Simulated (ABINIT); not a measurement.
Two runs on GaP (P6_3mc).

```
Ga P
1.0
     3.84172    0.00000    0.00000
    -1.92086    3.32703    0.00000
     0.00000    0.00000    6.33293
Ga P
2 2
Direct
  0.66667 0.33333 0.50005
  0.33333 0.66667 0.00005
  0.66667 0.33333 0.87395
  0.33333 0.66667 0.37395
```

The cell and positions are those that the Materials Project relaxed with its own functionals (PBE, PBE+U or r2SCAN), kept fixed. This is not the form that GaP usually takes at ambient conditions.

The first (ABINIT, G0W0 on LDA, norm-conserving files, 3×3×2 mesh, 124 bands, screening to 130.6 eV, Godby-Needs plasmon pole) moved the gap on the mesh from 1.19 eV to 2.20 eV.

What gap does the second give (ABINIT, evGW0 on LDA, norm-conserving files, 3×3×2 mesh, 124 bands, screening to 130.6 eV, Godby-Needs plasmon pole, carried to self-consistency)?

2.32 eV, that is +0.12 eV from the first. Updating the levels in G widens the gap a little.

The 3×3×2 mesh is coarse for this cell, which bears on the long-range parts of exchange and screening.

The many-body steps are scalar-relativistic: spin-orbit coupling is not in them.

Measured cost of this study's runs, whether or not they are used above (ABINIT, LDA, GaP, 4 atoms, cutoff 45 Ha), all on 4 MPI ranks of Intel Xeon 6975P-C (Granite Rapids), shared host:

| run | k-mesh | bands | screening cutoff | frequencies | runs | wall time |
| --- | --- | --- | --- | --- | --- | --- |
| SCF | 6×6×4 | – | – | – | 1 | 1.9 min |
| states at fixed density | 3×3×2 | 136 | – | – | 1 | 2.2 min |
| screening | 3×3×2 | 124 | 4.8 Ha | plasmon pole | 1 | 73 s |
| G0W0 self-energy | 3×3×2 | 124 | 4.8 Ha | plasmon pole | 1 | 8.8 s |
| evGW0 self-energy, one cycle | 3×3×2 | 124 | 4.8 Ha | plasmon pole | 4 | 3.1 to 3.4 min each |

Each time is that of one step. Some steps read the files of earlier runs, which need not all be listed here.

[Paths, hosts, dates, memory and timing lines, banners, echoed tables and standing remarks are left out of the program output.]

[Logs are printed without paths, hosts, clocks, repeated set-up lines and the standing remarks that a program may print on its own settings, such as how far it seeks lower states.]

[Runs of the session that timed out or met a known fault of the program may be left out.]

[Hosts, paths, dates, database ids (printed as entryN), source tags and the programs' standing remarks are cut or masked in the printed files.]

[G0W0 gaps are taken among the corrected bands and points alone; a level outside them can change the order at an edge.]

[Where the unnamed code stands beside ABINIT at settings called matched, ABINIT's density can come from a denser mesh and the files from another edition; pairs whose starting gaps differed by over 0.03 eV were left out, so agreement reads better than it is.]
